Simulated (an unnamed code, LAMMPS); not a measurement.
# Which site? a vacancy of O in glassy 63GeO2-37SiO2 (mol %) (105 atoms)

Aim: make a vacancy of O at several sites of glassy 63GeO2-37SiO2 (mol %) (105 atoms), relax each, and compare their energies.

Calculated with the unnamed code; Kohn-Sham DFT, PBE, PAW (set soft_2), plane waves.

## (1) Starting point

The cell holds 105 atoms: 22 Ge, 13 Si and 70 O. Cell: a = 11.890 Å, b = 11.890 Å, c = 11.890 Å, α = 90.0°, β = 90.0°, γ = 90.0°. 105 atoms (22 Ge, 13 Si, 70 O) placed at random at 3.15 g/cm³, melted at 4000 K for 10 ps at fixed volume with the Morse and Coulomb pair potential with partial charges (Pedone, Malavasi, Menziani, Cormack and Segre, J. Phys. Chem. B 110, 11780 (2006)). Quenched from 4000 K to 300 K at 25 K/ps and fixed volume, held 10 ps at zero pressure, then minimised at fixed cell.

Limits known from the start: The quench rate of 25 K/ps far exceeds what a furnace or splat quench reaches, so expect more defects and frozen-in strain than in a real sample. The network of bonds at the start is that of the classical potential that made the cell, and needn't be the one that DFT or experiment would give. The Brillouin zone is sampled at Γ only, in a cell whose shortest periodic width is 12 Å.

## (2) Single point at the start

The forces at the start show how far the geometry lies from a minimum of this functional.

Contents of input.yaml:

```yaml
crystal:
  lattice:
    - [11.88987, 0.0, 0.0]
    - [0.0, 11.88987, 0.0]
    - [0.0, 0.0, 11.88987]
  atoms:
    - { symbol: Ge, position: [0.71468, 0.35353, 0.48032] }
    - { symbol: Ge, position: [0.25098, 0.71189, 0.85715] }
    - { symbol: Ge, position: [0.21826, 0.93356, 0.67868] }
    - { symbol: Ge, position: [0.10689, 0.58996, 0.07007] }
    - { symbol: Ge, position: [0.2066, 0.19419, 0.63109] }
    - { symbol: Ge, position: [0.24558, 0.52322, 0.29262] }
    - { symbol: Ge, position: [0.39926, 0.10257, 0.44334] }
    - { symbol: Ge, position: [0.65266, 0.68105, 0.35857] }
    - { symbol: Ge, position: [0.11113, 0.06733, 0.29203] }
    - { symbol: Ge, position: [0.89901, 0.69008, 0.21685] }
    - { symbol: Ge, position: [0.65543, 0.6937, 0.63568] }
    - { symbol: Ge, position: [0.06374, 0.64645, 0.45148] }
    - { symbol: Ge, position: [0.28898, 0.44211, 0.74737] }
    - { symbol: Ge, position: [0.43043, 0.85432, 0.29408] }
    - { symbol: Ge, position: [0.57884, 0.96784, 0.61654] }
    - { symbol: Ge, position: [0.82883, 0.65596, 0.86695] }
    - { symbol: Ge, position: [0.05801, 0.3339, 0.34112] }
    - { symbol: Ge, position: [0.88816, 0.9338, 0.87553] }
    - { symbol: Ge, position: [0.40194, 0.90101, 0.01318] }
    - { symbol: Ge, position: [0.62195, 0.03638, 0.88787] }
    - { symbol: Ge, position: [0.67388, 0.31312, 0.87109] }
    - { symbol: Ge, position: [0.94042, 0.39132, 0.83124] }
    - { symbol: Si, position: [0.74448, 0.11944, 0.21482] }
    - { symbol: Si, position: [0.98667, 0.04893, 0.64043] }
    - { symbol: Si, position: [0.16974, 0.34273, 0.96652] }
    - { symbol: Si, position: [0.94828, 0.44927, 0.56966] }
    - { symbol: Si, position: [0.7809, 0.08725, 0.48118] }
    - { symbol: Si, position: [0.91706, 0.95501, 0.13047] }
    - { symbol: Si, position: [0.21911, 0.8577, 0.43927] }
    - { symbol: Si, position: [0.8195, 0.36513, 0.22154] }
    - { symbol: Si, position: [0.51548, 0.49143, 0.24019] }
    - { symbol: Si, position: [0.6796, 0.51863, 0.05104] }
    - { symbol: Si, position: [0.28806, 0.13591, 0.09181] }
    - { symbol: Si, position: [0.54772, 0.43997, 0.65558] }
    - { symbol: Si, position: [0.50099, 0.22469, 0.22817] }
    - { symbol: O, position: [0.61224, 0.14724, 0.20948] }
    - { symbol: O, position: [0.31449, 0.02048, 0.02344] }
    - { symbol: O, position: [0.08239, 0.95421, 0.631] }
    - { symbol: O, position: [0.21838, 0.82355, 0.76949] }
    - { symbol: O, position: [0.05321, 0.33011, 0.89629] }
    - { symbol: O, position: [0.96973, 0.40409, 0.6915] }
    - { symbol: O, position: [0.89088, 0.78732, 0.87346] }
    - { symbol: O, position: [0.76999, 0.45779, 0.13807] }
    - { symbol: O, position: [0.81532, 0.43616, 0.54484] }
    - { symbol: O, position: [0.75028, 0.97125, 0.89588] }
    - { symbol: O, position: [0.95367, 0.96455, 0.00091] }
    - { symbol: O, position: [0.63336, 0.18022, 0.90957] }
    - { symbol: O, position: [0.25092, 0.07316, 0.71] }
    - { symbol: O, position: [0.12159, 0.77397, 0.47221] }
    - { symbol: O, position: [0.81805, 0.32014, 0.85481] }
    - { symbol: O, position: [0.42056, 0.8621, 0.15138] }
    - { symbol: O, position: [0.69676, 0.69049, 0.4958] }
    - { symbol: O, position: [0.2824, 0.89569, 0.55403] }
    - { symbol: O, position: [0.27968, 0.16015, 0.50702] }
    - { symbol: O, position: [0.80267, 0.23751, 0.17737] }
    - { symbol: O, position: [0.18744, 0.60676, 0.18928] }
    - { symbol: O, position: [0.13723, 0.45026, 0.04315] }
    - { symbol: O, position: [0.16444, 0.96585, 0.37868] }
    - { symbol: O, position: [0.5873, 0.38726, 0.53665] }
    - { symbol: O, position: [0.06465, 0.19146, 0.34643] }
    - { symbol: O, position: [0.45723, 0.20196, 0.35518] }
    - { symbol: O, position: [0.61858, 0.36812, 0.74866] }
    - { symbol: O, position: [0.58463, 0.55394, 0.33809] }
    - { symbol: O, position: [0.97666, 0.65708, 0.33603] }
    - { symbol: O, position: [0.18316, 0.57106, 0.4145] }
    - { symbol: O, position: [0.00459, 0.01538, 0.21149] }
    - { symbol: O, position: [0.26491, 0.38704, 0.87985] }
    - { symbol: O, position: [0.7451, 0.21517, 0.51376] }
    - { symbol: O, position: [0.90836, 0.82728, 0.17126] }
    - { symbol: O, position: [0.40558, 0.19034, 0.13832] }
    - { symbol: O, position: [0.42019, 0.43189, 0.69106] }
    - { symbol: O, position: [0.77672, 0.09051, 0.34561] }
    - { symbol: O, position: [0.75166, 0.67578, 0.7434] }
    - { symbol: O, position: [0.91025, 0.53327, 0.86286] }
    - { symbol: O, position: [0.73731, 0.61795, 0.97792] }
    - { symbol: O, position: [0.69361, 0.9991, 0.53273] }
    - { symbol: O, position: [0.89909, 0.05747, 0.53939] }
    - { symbol: O, position: [0.47896, 0.04858, 0.55065] }
    [... 21 atom lines left out ...]
    - { symbol: O, position: [0.64659, 0.41777, 0.96727] }
    - { symbol: O, position: [0.75058, 0.36519, 0.34043] }
    - { symbol: O, position: [0.57844, 0.57216, 0.65284] }
    - { symbol: O, position: [0.92785, 0.01262, 0.75915] }
    - { symbol: O, position: [0.59066, 0.02401, 0.7474] }
    - { symbol: O, position: [0.26793, 0.58702, 0.77716] }
kpoints:
  mp_grid: { grid: [1, 1, 1] }
hamiltonian:
  xc: pbe
scf:
  occupations: { method: fixed }
output:
  forces: true
```

On the command line:

```bash
$ dft run input.yaml --threads 4 --pin off --max-ram 8192MiB --backend cpu --events-out ev --progress --plain --runs-dir out
```

Numbers of over 12 decimals in the logs are rounded to 6 here.

The log of the run:

```text
[...]
Pseudopotentials: kind: paw
Pseudopotential: Ge, paw, valence charge 14, recommended cutoff 420 eV (normal), Ge.paw
Pseudopotential: Si, paw, valence charge 4, recommended cutoff 420 eV (normal), Si.paw
Pseudopotential: O, paw, valence charge 6, recommended cutoff 420 eV (normal), O.paw
[...]
Crystal: 105 atoms, lattice volume = 1680.859 Å³
Basis set: ecut = 420 eV, 32795 PW (Γ), exchange–correlation on 160×160×160 points (8 copies of the dense FFT grid, shifted against one another)
Bands: 495, of which v1, the nominal top of the filled ones, is band 390 counted from 1 (389 counted from 0)
Symmetry: 1 space group operations
Space group: P1 (ITA 1), of the structure as read, at distance tolerance 1.2e-4 Å
k-points: 1
[...]
Initial density: superposition of atomic densities (neutral atoms: chi_scale 0, normalization atom), corrected by the library's trained network
Initial wavefunctions: pseudopotential atomic-orbital guess
[...]
SCF iter   1: F=—  HF=-142499.756679 eV  |F-HF|=—  |Δ(HF+E_count)|=         —  Δρ=2.40e-3  dr2=1.14e-1  ethr=1.77e-3  ⟨swp⟩=4.0  Hψ=1658  notcnv=0  defer=103
preconditioner: auto → Resta (q_TF=auto, 2.401 Å⁻¹)  ε∞=2.6  [insulator: Δε(μ)=2.632 eV  Ē_g=19.995 eV  n_scr=388 (ndim 8)  ℏωp=25.3 eV  f_vac=0.290  ε∞_Penn≈2.6]
[...]
SCF iter   8: F=—  HF=-142499.747394 eV  |F-HF|=—  |Δ(HF+E_count)|=   2.42e-7  Δρ=4.79e-6  dr2=3.51e-7  ethr=3.08e-10  ⟨swp⟩=2.0  Hψ=785  notcnv=0  defer=100
SCF iter   9: F=-142499.747394 eV  HF=-142499.747395 eV  |F-HF|=1.21e-8  |Δ(HF+E_count)|=   2.92e-8  Δρ=1.90e-6  dr2=5.31e-8  ethr=1.28e-11  ⟨swp⟩=4.0  Hψ=1487  notcnv=0
SCF 1 converged in 9 iterations: F = -142499.747394 eV  dr2 = 5.31e-8
[...]
SCF converged after 9 iterations
Free energy (F): -142499.747394 eV
Harris-Foulkes:  -142499.747395 eV  (|F-HF|=1.21e-8)
Internal energy: -142499.747394 eV  (E = F + TS)
E sigma→0 (E₀):  -142499.747394 eV
Fermi energy:    1.975720 eV
--- Per-component energies (eV) ---
[...]
Σ components = -142499.747394   (vs F -142499.747394, Δ=0.00e0)
--- Forces (eV/Å), atoms counted from 1 ---
  atom   1  Ge     1.70070375    -0.70152817    -0.41370509
  atom   2  Ge     0.27008485    -0.27210361     0.45696125
  atom   3  Ge    -0.74965905     1.49073190    -0.93727022
  atom   4  Ge     0.80334191    -0.85428938     0.57375165
[...]
atom 105  O      0.17757442     0.52608031    -0.87706080
  max |Σ_I F_I| component: 5.08e-5 eV/Å
```

Wall time 17 s (4 threads of Arm Neoverse V2, shared host); peak memory 2.2 GiB.

The r.m.s. force at the start is 0.77 eV/Å.

## (3) Relaxation

With the cell held, the atoms are moved downhill towards a nearby minimum.

Contents of input.yaml:

```yaml
crystal:
  lattice:
    - [11.88987, 0.0, 0.0]
    - [0.0, 11.88987, 0.0]
    - [0.0, 0.0, 11.88987]
  atoms:
    [... the 105 atom lines of step 2 ...]
kpoints:
  mp_grid: { grid: [1, 1, 1] }
hamiltonian:
  xc: pbe
scf:
  occupations: { method: fixed }
output:
  forces: true
relax:
  f_tol: 0.05
  max_steps: 120
```

The log of the run:

```text
[...]
Crystal: 105 atoms, lattice volume = 1680.859 Å³
Basis set: ecut = 420 eV, 32795 PW (Γ), exchange–correlation on 160×160×160 points (8 copies of the dense FFT grid, shifted against one another)
Bands: 495, of which v1, the nominal top of the filled ones, is band 390 counted from 1 (389 counted from 0)
Symmetry: 1 space group operations
[...]
k-points: 1
[...]
SCF iter   1: F=—  HF=-142499.756679 eV  |F-HF|=—  |Δ(HF+E_count)|=         —  Δρ=2.40e-3  dr2=1.14e-1  ethr=1.77e-3  ⟨swp⟩=4.0  Hψ=1658  notcnv=0  defer=103
[...]
SCF iter   5: F=—  HF=-142499.747421 eV  |F-HF|=—  |Δ(HF+E_count)|=   1.83e-5  Δρ=1.07e-4  dr2=1.66e-4  ethr=7.32e-8  ⟨swp⟩=2.0  Hψ=785  notcnv=0  defer=103
SCF iter   6: F=-142499.747391 eV  HF=-142499.747392 eV  |F-HF|=7.32e-7  |Δ(HF+E_count)|=   2.96e-5  Δρ=2.63e-5  dr2=1.13e-5  ethr=8.01e-9  ⟨swp⟩=2.0  Hψ=1493  notcnv=0
SCF 1 converged in 6 iterations: F = -142499.747391 eV  dr2 = 1.13e-5
[...]
relax step   1: F+E_penalty+E_count = -142499.74739095 eV  Δ(F+E_penalty+E_count) = +0.000e0 eV  max|allowed force component| = 2.264e0 eV/Å  Δτ_max = 0.0000 Å  (6 SCF iters, dr2 threshold 6.25e-5 eV, accepted)
[...]
relax step   2: F+E_penalty+E_count = -142502.92487852 eV  Δ(F+E_penalty+E_count) = -3.177e0 eV  max|allowed force component| = 1.642e0 eV/Å  Δτ_max = 0.1447 Å  (6 SCF iters, dr2 threshold 1.00e-4 eV, accepted)
[...]
relax step   3: F+E_penalty+E_count = -142506.14222940 eV  Δ(F+E_penalty+E_count) = -3.217e0 eV  max|allowed force component| = 8.143e-1 eV/Å  Δτ_max = 0.1948 Å  (7 SCF iters, dr2 threshold 1.00e-4 eV, accepted)
relax step   4: F+E_penalty+E_count = -142506.69355804 eV  Δ(F+E_penalty+E_count) = -5.513e-1 eV  max|allowed force component| = 1.868e-1 eV/Å  Δτ_max = 0.2000 Å  (7 SCF iters, dr2 threshold 1.00e-4 eV, accepted)
relax step   5: F+E_penalty+E_count = -142506.90870827 eV  Δ(F+E_penalty+E_count) = -2.152e-1 eV  max|allowed force component| = 1.382e-1 eV/Å  Δτ_max = 0.2000 Å  (10 SCF iters, accepted)
relax step   6: F+E_penalty+E_count = -142507.02183706 eV  Δ(F+E_penalty+E_count) = -1.131e-1 eV  max|allowed force component| = 9.953e-2 eV/Å  Δτ_max = 0.2000 Å  (10 SCF iters, accepted)
relax step   7: F+E_penalty+E_count = -142507.06908524 eV  Δ(F+E_penalty+E_count) = -4.725e-2 eV  max|allowed force component| = 1.283e-1 eV/Å  Δτ_max = 0.2000 Å  (8 SCF iters, dr2 threshold 5.14e-6 eV, accepted)
relax step   8: F+E_penalty+E_count = -142507.10046584 eV  Δ(F+E_penalty+E_count) = -3.138e-2 eV  max|allowed force component| = 1.124e-1 eV/Å  Δτ_max = 0.2000 Å  (7 SCF iters, dr2 threshold 8.54e-6 eV, accepted)
relax step   9: F+E_penalty+E_count = -142507.13662000 eV  Δ(F+E_penalty+E_count) = -3.615e-2 eV  max|allowed force component| = 3.939e-2 eV/Å  Δτ_max = 0.2000 Å  (7 SCF iters, dr2 threshold 9.70e-6 eV, accepted)
relax step  10: F+E_penalty+E_count = -142507.13662127 eV  Δ(F+E_penalty+E_count) = -1.276e-6 eV  max|allowed force component| = 3.936e-2 eV/Å  Δτ_max = 0.0000 Å  (4 SCF iters, accepted)
relax step  11: F+E_penalty+E_count = -142507.14003017 eV  Δ(F+E_penalty+E_count) = -3.409e-3 eV  max|allowed force component| = 1.711e-1 eV/Å  Δτ_max = 0.1281 Å  (9 SCF iters, accepted)
relax step  12: F+E_penalty+E_count = -142507.14881451 eV  Δ(F+E_penalty+E_count) = -8.784e-3 eV  max|allowed force component| = 1.070e-1 eV/Å  Δτ_max = 0.0453 Å  (6 SCF iters, dr2 threshold 2.92e-5 eV, accepted)
relax step  13: F+E_penalty+E_count = -142507.15022033 eV  Δ(F+E_penalty+E_count) = -1.406e-3 eV  max|allowed force component| = 1.295e-2 eV/Å  Δτ_max = 0.0086 Å  (6 SCF iters, dr2 threshold 4.48e-6 eV, accepted)
[...]
relax step  14: F+E_penalty+E_count = -142507.15022039 eV  Δ(F+E_penalty+E_count) = -6.074e-8 eV  max|allowed force component| = 1.304e-2 eV/Å  Δτ_max = 0.0000 Å  (3 SCF iters, accepted)
SCF converged after 3 iterations
Free energy (F): -142507.150220 eV
[...]
Internal energy: -142507.150220 eV  (E = F + TS)
E sigma→0 (E₀):  -142507.150220 eV
Fermi energy:    1.610409 eV
[...]
Σ components = -142507.150220   (vs F -142507.150220, Δ=0.00e0)
--- Forces (eV/Å), atoms counted from 1 ---
  atom   1  Ge     0.00201435    -0.00155884    -0.00246598
  atom   2  Ge    -0.00509140    -0.00680125    -0.00417698
  atom   3  Ge     0.00325383     0.00368971    -0.00477418
  atom   4  Ge    -0.00696350    -0.00097983    -0.00298749
[...]
atom 105  O      0.00022801     0.00235512     0.00090074
  max |Σ_I F_I| component: 1.06e-4 eV/Å
--- Relaxed structure (14 steps of the walk, 14 accepted, 0 SCFs on fresh bases) ---
  F+E_penalty+E_count = -142507.15022039 eV   max|allowed force component| = 1.304e-2 eV/Å
  atoms:
    - { symbol: Ge, position: [0.726226, 0.356444, 0.488477] }
    - { symbol: Ge, position: [0.256878, 0.702759, 0.858192] }
    - { symbol: Ge, position: [0.210649, 0.919596, 0.669805] }
    - { symbol: Ge, position: [0.095770, 0.595884, 0.066559] }
[...]
- { symbol: O, position: [0.295693, 0.580940, 0.772396] }
```

It took 3.4 min on 4 threads; peak memory 2.2 GiB.

The relaxation converged after 14 steps, 7.40 eV below its start, with a largest force component of 0.013 eV/Å.

## (4) Single point at the relaxed geometry

The electronic structure is read at the final geometry, in a run of its own.

Contents of input.yaml:

```yaml
crystal:
  lattice:
    - [11.88987, 0.0, 0.0]
    - [0.0, 11.88987, 0.0]
    - [0.0, 0.0, 11.88987]
  atoms:
    - { symbol: Ge, position: [0.72623, 0.35644, 0.48848] }
    - { symbol: Ge, position: [0.25688, 0.70276, 0.85819] }
    - { symbol: Ge, position: [0.21065, 0.9196, 0.6698] }
    - { symbol: Ge, position: [0.09577, 0.59588, 0.06656] }
    - { symbol: Ge, position: [0.2132, 0.17495, 0.64977] }
    - { symbol: Ge, position: [0.23396, 0.52334, 0.27698] }
    [... 93 atom lines left out ...]
    - { symbol: O, position: [0.63838, 0.39565, 0.97126] }
    - { symbol: O, position: [0.7427, 0.36725, 0.34197] }
    - { symbol: O, position: [0.55846, 0.58039, 0.65896] }
    - { symbol: O, position: [0.91404, 0.0124, 0.77693] }
    - { symbol: O, position: [0.64063, 0.03892, 0.72168] }
    - { symbol: O, position: [0.29569, 0.58094, 0.7724] }
kpoints:
  mp_grid: { grid: [1, 1, 1] }
hamiltonian:
  xc: pbe
scf:
  occupations: { method: fixed }
output:
  forces: true
  stress: true
  populations: intrinsic
  dos:
    method: { smearing: { sigma: 0.15 } }
    de: 0.1
    projected: { site_lists: { Ge: [Ge], O: [O], Si: [Si] } }
  eigenvalues: true
  write_density: true
  write_potential: true
  volumetric_format: npy
```

The log of the run:

```text
[...]
Crystal: 105 atoms, lattice volume = 1680.859 Å³
Basis set: ecut = 420 eV, 32795 PW (Γ), exchange–correlation on 160×160×160 points (8 copies of the dense FFT grid, shifted against one another)
Bands: 495, of which v1, the nominal top of the filled ones, is band 390 counted from 1 (389 counted from 0)
Symmetry: 1 space group operations
[...]
k-points: 1
[...]
SCF iter   1: F=—  HF=-142507.160080 eV  |F-HF|=—  |Δ(HF+E_count)|=         —  Δρ=2.27e-3  dr2=1.03e-1  ethr=1.77e-3  ⟨swp⟩=4.0  Hψ=1905  notcnv=0  defer=103
[...]
SCF iter   9: F=-142507.150217 eV  HF=-142507.150217 eV  |F-HF|=6.69e-10  |Δ(HF+E_count)|=   9.85e-8  Δρ=2.08e-6  dr2=6.83e-8  ethr=1.28e-11  ⟨swp⟩=17.0  Hψ=3909  notcnv=0
SCF 1 converged in 9 iterations: F = -142507.150217 eV  dr2 = 6.83e-8
[...]
WARN: The input density's exchange-correlation potential varies sharply where the density is thin. Do not read a vacuum level from v_tot or v_xc, or from such a field of the output density. On a cell that repeats whose density bears no net charge and no dipole along the vacuum's axis use v_es (v_loc + v_h of the components); [...]
SCF converged after 9 iterations
Free energy (F): -142507.150217 eV
[...]
Internal energy: -142507.150217 eV  (E = F + TS)
E sigma→0 (E₀):  -142507.150217 eV
Fermi energy:    1.610465 eV
[...]
--- Forces (eV/Å), atoms counted from 1 ---
  atom   1  Ge    -0.00078283    -0.00188242    -0.00405831
  atom   2  Ge    -0.00615147    -0.00651475    -0.00399552
  atom   3  Ge     0.00306498     0.00308820    -0.00220380
  atom   4  Ge    -0.00737583    -0.00003960    -0.00311198
  atom   5  Ge    -0.00062742    -0.00100412     0.00036088
  atom   6  Ge    -0.00007172    -0.00034882     0.00345276
  atom   7  Ge     0.00420951    -0.00370155     0.00033928
  atom   8  Ge     0.00976552     0.00091246    -0.00183138
  atom   9  Ge    -0.00655431     0.00277048    -0.00792880
  atom  10  Ge    -0.00798574     0.00649489     0.00038776
  atom  11  Ge    -0.00239117     0.00179732    -0.00471963
  atom  12  Ge    -0.00330886    -0.00843768    -0.00459564
  atom  13  Ge     0.00304643     0.00087075     0.00171956
  atom  14  Ge     0.00178284     0.00020184    -0.00070991
[...]
atom 104  O      0.00018994    -0.00141820    -0.00404325
  atom 105  O      0.00050691     0.00180252     0.00036581
  max |Σ_I F_I| component: 7.36e-5 eV/Å
--- Stress (GPa, compression-positive) ---
       -1.529718       0.847420       0.980307
        0.847420      -3.389499       1.004423
        0.980308       1.004424      -1.412444
  P = ⅓ Tr σ = -2.1106 GPa (-21.106 kbar)
--- Band table (eV) ---
[...]
--- intrinsic populations: 105 sites ---
  site symbol       q [e]
     0     Ge     12.3885
     1     Ge     12.4054
     2     Ge     12.4159
[...]
104      O      6.7762
  spilling = 0.000000 (of n_electrons = 780.000000)
```

Elapsed: 32 s, on 4 threads; peak memory 2.4 GiB.

The program notes that the exchange-correlation potential is rough where the density is thin.

Numbers from this run:

```
free energy                                      : -142507.1502 eV
free energy per atom                             : -1357.2110 eV/atom
SCF cycles                                       : 9
pressure                                         : -2.111 GPa
r.m.s. force component                           : 0.00325 eV/Å
longest force                                    : 0.01386 eV/Å
Fermi energy                                     : 1.61 eV
gap (highest filled to lowest empty level) : 2.828 eV
```

(Part 1 of 3 ends here.)

[Logs are printed without paths, hosts, clocks, repeated set-up lines and the standing remarks that a program may print on its own settings, such as how far it seeks lower states.]

[Hosts, paths, dates, database ids (printed as entryN), source tags and the programs' standing remarks are cut or masked in the printed files.]
